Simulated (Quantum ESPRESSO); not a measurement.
# Sn K ELNES/XANES of Ca3SnO (Pm-3m) from DFT

What does one-electron theory with a core hole give for the Sn K edge of Ca3SnO (Pm-3m)?

Calculated with Quantum ESPRESSO 7.5; X-ray absorption near-edge structure, plane-wave PAW LDA, one-electron final states by a Lanczos continued fraction.

## Step 1: The structure

Symmetry: Pm-3m, No. 221, cubic system. The conventional cell has a = 4.834 Å, b = 4.834 Å, c = 4.834 Å, α = 90.00°, β = 90.00°, γ = 90.00°. Nearest to Sn lie 12 Ca at 3.42 Å. Nearest to Ca lie 2 O at 2.42 Å. O has 6 Ca at 2.42 Å nearest. Farther neighbours and most contacts between anions are not listed.

## Step 2: The field without a hole

A plain self-consistent run shows whether there is a gap, which decides the set-up of the core-hole run.

scf.in reads:

```
&control
   calculation='scf', prefix='x', pseudo_dir='../pp', outdir='tmp', tprnfor=.true.
/
&system
   ibrav=0, nat=5, ntyp=3, nbnd=31
   ecutwfc=47, ecutrho=360
   occupations='smearing', smearing='mv', degauss=0.015
/
&electrons
   conv_thr=5.0e-08, electron_maxstep=120
   mixing_beta=0.5
/
ATOMIC_SPECIES
Sn3 1.0 Sn.lda-dn-kjpaw.UPF
Ca 1.0 Ca.lda-spn-kjpaw.UPF
O 1.0 O.lda-n-kjpaw.UPF
CELL_PARAMETERS angstrom
  4.83400000 0.00000000 0.00000000
  0.00000000 4.83400000 0.00000000
  0.00000000 0.00000000 4.83400000
ATOMIC_POSITIONS crystal
Sn3  0.00000000 0.00000000 0.00000000
Ca   0.50000000 0.50000000 0.00000000
Ca   0.50000000 0.00000000 0.50000000
Ca   0.00000000 0.50000000 0.50000000
O    0.50000000 0.50000000 0.50000000
K_POINTS automatic
6 6 6 0 0 0
```

Sn.lda-dn-kjpaw.ld1.in reads:

```
&input
   title='Sn', zed=50., rel=1, iswitch=3, dft='PZ',
   config='[Kr] 5s2 5p2 4d10'
/
&inputp
   file_pseudopw='Sn.lda-dn-kjpaw.UPF', author='',
   lpaw=.true.,
   pseudotype=3,
   lloc=-1,
   rcloc=1.9,
   which_augfun='PSQ',
   rmatch_augfun_nc=.true.,
   nlcc=.true.,
   new_core_ps=.true.,
   rcore=1.2,
   tm=.true.,
   lgipaw_reconstruction=.true., use_paw_as_gipaw=.true.
/
6
5S  1  0  2.00  0.00  1.80  2.00  0.0
5S  1  0  0.00  3.00  1.80  2.00  0.0
5P  2  1  2.00  0.00  2.00  2.30  0.0
5P  2  1  0.00  6.00  2.00  2.30  0.0
4D  3  2 10.00  0.00  1.30  1.60  0.0
4D  3  2  0.00  4.50  1.30  1.60  0.0
```

Ca.lda-spn-kjpaw.ld1.in reads:

```
&input
   title='Ca', zed=20., rel=1, iswitch=3, dft='PZ',
   config='[Ar] 4s2 4p0 3d-1'
/
&inputp
   file_pseudopw='Ca.lda-spn-kjpaw.UPF', author='',
   lpaw=.true.,
   pseudotype=3,
   lloc=-1,
   rcloc=1.5,
   which_augfun='PSQ',
   rmatch_augfun_nc=.true.,
   nlcc=.true.,
   new_core_ps=.true.,
   rcore=1.0,
   tm=.true.,
   lgipaw_reconstruction=.true., use_paw_as_gipaw=.true.
/
6
3S  1  0  2.00  0.00  1.20  1.30  0.0
4S  2  0  2.00  0.00  1.20  1.30  0.0
3P  2  1  6.00  0.00  1.40  1.60  0.0
4P  3  1  0.00  0.00  1.40  1.60  0.0
3D  3  2  0.00  0.05  1.20  1.70  0.0
3D  3  2  0.00  1.00  1.20  1.70  0.0
```

O.lda-n-kjpaw.ld1.in reads:

```
&input
   title='O', zed=8., rel=1, iswitch=3, dft='PZ',
   config='[He] 2s2 2p4'
/
&inputp
   file_pseudopw='O.lda-n-kjpaw.UPF', author='',
   lpaw=.true.,
   pseudotype=3,
   lloc=-1,
   rcloc=1.1,
   which_augfun='PSQ',
   rmatch_augfun_nc=.true.,
   nlcc=.true.,
   new_core_ps=.true.,
   rcore=0.7,
   tm=.true.,
   lgipaw_reconstruction=.true., use_paw_as_gipaw=.true.
/
4
2S  1  0  2.00  0.00  1.00  1.30  0.0
2S  1  0  0.00  1.00  1.00  1.30  0.0
2P  2  1  4.00  0.00  0.90  1.35  0.0
2P  2  1  0.00  0.05  0.90  1.35  0.0
```

Command:

```bash
> OMP_NUM_THREADS=1 mpirun --oversubscribe --bind-to none -np 4 pw.x -nk 4 -in scf.in > scf.out
```

The log of the run:

```text
     [... banner and references ...]
using ibrav=0 with symmetry is DISCOURAGED, use correct ibrav instead

     G-vector sticks info
     --------------------

     Using Slab Decomposition

     bravais-lattice index     =            0
     lattice parameter (alat)  =       9.1349  a.u.
     unit-cell volume          =     762.2835 (a.u.)^3
     number of atoms/cell      =            5
     number of atomic types    =            3
     number of electrons       =        50.00
     number of Kohn-Sham states=           31
     kinetic-energy cutoff     =      47.0000  Ry
     charge density cutoff     =     360.0000  Ry
     scf convergence threshold =      5.0E-08
     mixing beta               =       0.5000
     number of iterations used =            8  plain     mixing
     Exchange-correlation= SLA  PZ   NOGX NOGC
                           (   1   1   0   0   0   0   0)

     celldm(1)=   9.134936  celldm(2)=   0.000000  celldm(3)=   0.000000
     celldm(4)=   0.000000  celldm(5)=   0.000000  celldm(6)=   0.000000

     crystal axes: (cart. coord. in units of alat)
               a(1) = (   1.000000   0.000000   0.000000 )
               a(2) = (   0.000000   1.000000   0.000000 )
               a(3) = (   0.000000   0.000000   1.000000 )

     reciprocal axes: (cart. coord. in units 2 pi/alat)
               b(1) = (  1.000000  0.000000  0.000000 )
               b(2) = (  0.000000  1.000000  0.000000 )
               b(3) = (  0.000000  0.000000  1.000000 )

     PseudoPot. #1 for Sn:     Pseudo is Projector augmented-wave + core cor, Zval = 14.0

     PseudoPot. #2 for Ca:     Pseudo is Projector augmented-wave + core cor, Zval = 10.0

     ../pp/O.lda-n-kjpaw.UPF
     Pseudo is Projector augmented-wave + core cor, Zval =  6.0
     Shape of augmentation charge: PSQ
     Using radial grid of 1095 points,  4 beta functions with:
                l(1) =   0
                l(2) =   0
                l(3) =   1
                l(4) =   1
     Q(r) pseudized with 0 coefficients

     atomic species   valence    mass     pseudopotential
     Sn3              14.00     1.00000     Sn( 1.00)
     Ca               10.00     1.00000     Ca( 1.00)
     O                 6.00     1.00000     O ( 1.00)

     48 Sym. Ops., with inversion, found

   Cartesian axes

     site n.     atom                  positions (alat units)
         1        Sn3    tau(   1) = (   0.0000000   0.0000000   0.0000000  )
         2        Ca     tau(   2) = (   0.5000000   0.5000000   0.0000000  )
         3        Ca     tau(   3) = (   0.5000000   0.0000000   0.5000000  )
         4        Ca     tau(   4) = (   0.0000000   0.5000000   0.5000000  )
         5        O      tau(   5) = (   0.5000000   0.5000000   0.5000000  )

     number of k points=    20  Marzari-Vanderbilt smearing, width (Ry)=  0.0150
                       cart. coord. in units 2pi/alat
        k(    1) = (   0.0000000   0.0000000   0.0000000), wk =   0.0092593
        k(    2) = (   0.0000000   0.0000000   0.1666667), wk =   0.0555556
        k(    3) = (   0.0000000   0.0000000   0.3333333), wk =   0.0555556
        k(    4) = (   0.0000000   0.0000000  -0.5000000), wk =   0.0277778
        k(    5) = (   0.0000000   0.1666667   0.1666667), wk =   0.1111111
[...]
k(   18) = (   0.3333333   0.3333333  -0.5000000), wk =   0.1111111
        k(   19) = (   0.3333333  -0.5000000  -0.5000000), wk =   0.0555556
        k(   20) = (  -0.5000000  -0.5000000  -0.5000000), wk =   0.0092593

     Dense  grid:    87703 G-vectors     FFT dimensions: (  60,  60,  60)

     Smooth grid:    33131 G-vectors     FFT dimensions: (  40,  40,  40)

     Initial potential from superposition of free atoms

     starting charge      49.9863, renormalised to      50.0000
     Starting wfcs are   37 randomized atomic wfcs
     Checking if some PAW data can be deallocated...

[...]
iteration # 11     ecut=    47.00 Ry     beta= 0.50
     Davidson diagonalization with overlap
     ethr =  8.79E-10,  avg # of iterations =  3.9

     total energy              =    -863.12669089 Ry
     estimated scf accuracy    <       0.00000006 Ry

     iteration # 12     ecut=    47.00 Ry     beta= 0.50
     Davidson diagonalization with overlap
     ethr =  1.16E-10,  avg # of iterations =  6.2

     End of self-consistent calculation

          k = 0.0000 0.0000 0.0000 (  4139 PWs)   bands (ev):

   -31.8245 -31.7349 -31.7349 -13.2858 -13.2858 -13.2858 -13.0260 -13.0260
   -13.0260 -12.8981 -12.8981 -12.8981 -11.2708 -11.2708 -11.2708 -11.2640
   -11.2640  -9.3967   1.5019   4.9818   4.9818   4.9818   9.0692   9.0692
     9.2203   9.2203   9.2203   9.8060   9.8060   9.8060  11.0043

          k = 0.0000 0.0000 0.1667 (  4120 PWs)   bands (ev):

   -31.8191 -31.7401 -31.7349 -13.2840 -13.2716 -13.2716 -13.0319 -13.0319
   -13.0295 -12.9507 -12.9082 -12.9082 -11.2707 -11.2685 -11.2685 -11.2628
[...]
8.8000   9.2710   9.8925   9.9094  10.4156  10.4156  11.8920

          k = 0.0000 0.0000 0.3333 (  4128 PWs)   bands (ev):

[...]
8.4093   9.7893  10.1047  10.6066  11.3431  11.3431  12.3474

          k = 0.0000 0.0000-0.5000 (  4140 PWs)   bands (ev):

[...]
8.2723  10.1682  10.2448  11.3835  11.6625  12.2121  12.2121

          k = 0.0000 0.1667 0.1667 (  4130 PWs)   bands (ev):

[...]
8.6116   9.5860  10.0524  10.4620  10.6131  10.6432  12.2513

          k = 0.0000 0.1667 0.3333 (  4141 PWs)   bands (ev):

[...]
k = 0.0000 0.1667-0.5000 (  4164 PWs)   bands (ev):

[...]
k = 0.0000 0.3333 0.3333 (  4160 PWs)   bands (ev):

[...]
k = 0.0000 0.3333-0.5000 (  4130 PWs)   bands (ev):

[...]
k = 0.0000-0.5000-0.5000 (  4116 PWs)   bands (ev):

[...]
k = 0.1667 0.1667 0.1667 (  4121 PWs)   bands (ev):

[...]
k = 0.1667 0.1667 0.3333 (  4141 PWs)   bands (ev):

[...]
k = 0.1667 0.1667-0.5000 (  4152 PWs)   bands (ev):

[...]
k = 0.1667 0.3333 0.3333 (  4166 PWs)   bands (ev):

[...]
k = 0.1667 0.3333-0.5000 (  4160 PWs)   bands (ev):

[...]
k = 0.1667-0.5000-0.5000 (  4172 PWs)   bands (ev):

[...]
k = 0.3333 0.3333 0.3333 (  4173 PWs)   bands (ev):

[...]
k = 0.3333 0.3333-0.5000 (  4146 PWs)   bands (ev):

[...]
7.6779  10.4301  10.4760  10.5889  11.4371  11.4985  12.7283

          k = 0.3333-0.5000-0.5000 (  4148 PWs)   bands (ev):

[...]
7.6993  10.1645  10.3657  10.3657  11.5983  11.5983  11.8200

          k =-0.5000-0.5000-0.5000 (  4224 PWs)   bands (ev):

   -31.7635 -31.7635 -31.7635 -13.8662 -13.2315 -13.2315 -13.2315 -12.9050
   -12.9050 -12.9050 -12.8856 -12.8856 -11.2720 -11.2720 -11.2720 -11.2575
   -11.2575  -8.4461   2.4460   3.7832   3.7832   3.7832   7.5687   7.5687
     7.5687  10.0570  10.0570  10.0570  11.6872  11.6872  12.6997

     the Fermi energy is     9.1144 ev

!    total energy              =    -863.12669090 Ry
     total all-electron energy =    -16566.781400 Ry
     estimated scf accuracy    <       0.00000004 Ry
     smearing contrib. (-TS)   =       0.00018761 Ry
     internal energy E=F+TS    =    -863.12687851 Ry

     The total energy is F=E-TS. E is the sum of the following terms:
     one-electron contribution =    -142.12255635 Ry
     hartree contribution      =      95.64237246 Ry
     xc contribution           =     -90.82675022 Ry
     ewald contribution        =    -275.59406146 Ry
     one-center paw contrib.   =    -450.22588294 Ry

     convergence has been achieved in  12 iterations

     Forces acting on atoms (cartesian axes, Ry/au):

     atom    1 type  1   force =     0.00000000    0.00000000    0.00000000
     atom    2 type  2   force =     0.00000000    0.00000000    0.00000000
     atom    3 type  2   force =     0.00000000    0.00000000    0.00000000
     atom    4 type  2   force =     0.00000000    0.00000000    0.00000000
     atom    5 type  3   force =     0.00000000    0.00000000    0.00000000

     Total force =     0.000000     Total SCF correction =     0.000000

     XML data file, charge density, pseudopotentials, collected wavefunctions

=------------------------------------------------------------------------------=
   JOB DONE.
=------------------------------------------------------------------------------=
```

Wall time 20 s (4 MPI ranks of Arm Neoverse V2, shared host); peak memory 0.18 GiB; 81 s of CPU time.

Absorbing atoms carry a label of their own (element plus a letter or digit), as the spectrum program needs them as separate species.

The mesh shows no gap, so the system is treated as a metal and the core electron is put at the Fermi level (neutral cell).

## Step 3: Spectrum without a core hole, Sn atom 1

Without a hole the spectrum is the empty density of states of the right symmetry on the absorber, weighted by matrix elements. It needs only the small cell and serves as the baseline.

The absorber has 12 Ca at 3.42 Å (cuboctahedral, site symmetry m-3m).

xspectra.in reads:

```
&input_xspectra
   calculation='xanes_dipole', edge='K'
   prefix='x', outdir='tmp', xiabs=1, xe0=9.1144
   xonly_plot=.false., x_save_file='xanes.sav'
   xniter=3000, xcheck_conv=20, xerror=0.005
   xcoordcrys=.false., xepsilon(1)=1, xepsilon(2)=0, xepsilon(3)=0
/
&plot
   xnepoint=501, xemin=-10, xemax=70, terminator=.true., cut_occ_states=.true.
   xgamma=0.4
/
&pseudos
   filecore='../Sn.wfc'
/
&cut_occ
   cut_desmooth=0.1, cut_stepl=0.05, cut_stepu=0.05, cut_ierror=1e-5
/
5 5 5 0 0 0
```

Command:

```bash
> OMP_NUM_THREADS=1 mpirun --oversubscribe --bind-to none -np 4 xspectra.x -nk 4 -in xspectra.in > xspectra.out
```

The log of the run:

```text
     [... banner and references ...]
Reading input_file

     calculation: xanes_dipole

     xepsilon  [cartesian coordinates]:   1.000000   0.000000   0.000000

     xonly_plot: FALSE
        => complete calculation: Lanczos + spectrum plot

     filecore (core-wavefunction file): ../Sn.wfc

     main plot parameters:
        cut_occ_states: TRUE
        gamma_mode:  constant
        -> using xgamma [eV]:  0.40
        xemin [eV]: -10.00
        xemax [eV]:  70.00
        xnepoint:  501
        xe0 [eV]:   9.114400 (energy zero read in input file)

[...]
x_save_file name:
     ->  xanes.sav
     x_save_file version:  2

     ... End STEP 1 ...

     ... Begin STEP 2 ...

     The spectrum is calculated using the following parameters:
        xe0 [eV]:    9.1144
        the occupied states are elimintate from the spectrum
        xemin [eV]: -10.00
        xemax [eV]:  70.00
        xnepoint:  501
        constant broadening parameter [eV]:    0.400
        Core level energy [eV]: -0.2920E+05
         (from electron binding energy of neutral atoms in X-ray data booklet)

     Cross-section successfully written in xanes.dat

     ... End STEP 2 ...

                                END JOB XSpectra
```

Wall time 51 s (4 MPI ranks); peak memory 0.14 GiB.

The core hole lives too briefly for so narrow a line (tabulated full width 8.5 eV). The run keeps xgamma small, and the tables are broadened afterwards: Lorentzian half width 4.25 eV (not a setting of the program: the run's 0.4 eV curve was folded afterwards with a further Lorentzian).

The Sn K spectrum, Sn atom 1, no core hole (energy from the energy zero of the input (xe0, at the border of filled and empty states); intensity scaled to a mean of 1 over the first 20 eV; folded afterwards to Lorentzian half width 4.25 eV; the points at xe0, where the cut of filled states can leave a spike, are interpolated):

| E (eV) | intensity |
| --- | --- |
| -2.0 | 0.32 |
| -1.5 | 0.35 |
| -1.0 | 0.38 |
| -0.5 | 0.41 |
| 0.0 | 0.45 |
| 0.5 | 0.49 |
| 1.0 | 0.54 |
| 1.5 | 0.59 |
| 2.0 | 0.64 |
| 2.5 | 0.69 |
| 3.0 | 0.75 |
| 3.5 | 0.81 |
| 4.0 | 0.87 |
| 4.5 | 0.93 |
| 5.0 | 0.99 |
| 5.5 | 1.05 |
| 6.0 | 1.10 |
| 6.5 | 1.14 |
| 7.0 | 1.17 |
| 7.5 | 1.19 |
| 8.0 | 1.20 |
| 8.5 | 1.20 |
| 9.0 | 1.19 |
| 9.5 | 1.17 |
| 10.0 | 1.14 |
| 10.5 | 1.11 |
| 11.0 | 1.08 |
| 11.5 | 1.05 |
| 12.0 | 1.03 |
| 12.5 | 1.01 |
| 13.0 | 1.00 |
| 13.5 | 0.99 |
| 14.0 | 0.98 |
| 14.5 | 0.99 |
| 15.0 | 1.00 |
| 15.5 | 1.01 |
| 16.0 | 1.03 |
| 16.5 | 1.05 |
| 17.0 | 1.08 |
| 17.5 | 1.11 |
| 18.0 | 1.14 |
| 18.5 | 1.18 |
| 19.0 | 1.21 |
| 19.5 | 1.25 |
| 20.0 | 1.28 |
| 20.5 | 1.31 |
| 21.0 | 1.32 |
| 21.5 | 1.34 |
| 22.0 | 1.34 |
| 22.5 | 1.33 |
| 23.0 | 1.32 |
| 23.5 | 1.31 |
| 24.0 | 1.29 |
| 24.5 | 1.27 |
| 25.0 | 1.25 |
| 25.5 | 1.23 |
| 26.0 | 1.20 |
| 26.5 | 1.18 |
| 27.0 | 1.16 |
| 27.5 | 1.13 |
| 28.0 | 1.11 |
| 28.5 | 1.09 |
| 29.0 | 1.08 |
| 29.5 | 1.07 |
| 30.0 | 1.06 |
| 30.5 | 1.05 |
| 31.0 | 1.05 |
| 31.5 | 1.06 |
| 32.0 | 1.06 |

Main maxima below 30 eV (height): 8.2 eV (1.20) and 21.8 eV (1.34). A K edge sees empty p states on the absorber.

## Step 4: Supercell without a hole, the energy reference

The photon energy needs a difference of total energies, so the cell and mesh of the coming hole run are first run without a hole.

scf.in reads:

```
&control
   calculation='scf', prefix='x', pseudo_dir='../pp', outdir='tmp', tprnfor=.true.
/
&system
   ibrav=0, nat=10, ntyp=3, nbnd=62
   ecutwfc=47, ecutrho=360
   occupations='smearing', smearing='mv', degauss=0.015
/
&electrons
   conv_thr=1.0e-07, electron_maxstep=120
   mixing_beta=0.5
/
ATOMIC_SPECIES
Sn 1.0 Sn.lda-dn-kjpaw.UPF
Ca 1.0 Ca.lda-spn-kjpaw.UPF
O 1.0 O.lda-n-kjpaw.UPF
CELL_PARAMETERS angstrom
  4.83400000 0.00000000 4.83400000
  0.00000000 4.83400000 4.83400000
  0.00000000 -4.83400000 4.83400000
ATOMIC_POSITIONS crystal
Sn   0.00000000 0.00000000 0.00000000
Sn   0.00000000 0.50000000 0.50000000
Ca   0.50000000 0.00000000 0.50000000
Ca   0.50000000 0.50000000 0.00000000
Ca   0.50000000 0.00000000 0.00000000
Ca   0.50000000 0.50000000 0.50000000
Ca   0.00000000 0.50000000 0.00000000
Ca   0.00000000 0.00000000 0.50000000
O    0.50000000 0.25000000 0.75000000
O    0.50000000 0.75000000 0.25000000
K_POINTS automatic
5 5 5 0 0 0
```

Command:

```bash
> OMP_NUM_THREADS=1 mpirun --oversubscribe --bind-to none -np 4 pw.x -nk 4 -in scf.in > scf.out
```

The log of the run:

```text
     [... banner and references ...]
[banner, memory and clock lines left out]
Found identity + (  0.0000 -0.5000 -0.5000) symmetry
     This is a supercell, fractional translations are disabled
     using ibrav=0 with symmetry is DISCOURAGED, use correct ibrav instead

     G-vector sticks info

     bravais-lattice index     =            0
     lattice parameter (alat)  =      12.9188  a.u.
     unit-cell volume          =    1524.5671 (a.u.)^3
[...]
atom    1 type  1   force =    -0.00000000   -0.00000000    0.00000000
     atom    2 type  1   force =    -0.00000000   -0.00000000    0.00000000
     atom    3 type  2   force =    -0.00000000   -0.00000000    0.00000000
[...]
atom    9 type  3   force =    -0.00000000   -0.00000000    0.00000000
     atom   10 type  3   force =     0.00000000    0.00000000   -0.00000000

     Total force =     0.000000     Total SCF correction =     0.000000

     XML data file, charge density, pseudopotentials, collected wavefunctions
[key lines of the parts left out:]
!    total energy              =   -1726.25498045 Ry
the Fermi energy is     9.1845 ev
convergence has been achieved in  14 iterations
```

The job ended after 72 s (4 MPI ranks; peak memory 0.34 GiB).

Reference energy: -450805.109 eV with the cores included.

[end of part 1 of 3]

[Banner, clock and machine lines of the logs are left out without a mark of their own.]

[Logs are printed without paths, hosts, clocks, repeated set-up lines and the standing remarks that a program may print on its own settings, such as how far it seeks lower states.]

[Hosts, paths, dates, database ids (printed as entryN), source tags and the programs' standing remarks are cut or masked in the printed files.]

[Lists of maxima count a maximum above −3 eV only where it reaches 4 % of the highest in the window and stands out from its surroundings by 2 % of it (1.5 % where it reaches 55 %); shoulders and weaker maxima are passed over, and of the rest the first, up to two pre-edge ones and the few strongest are named.]
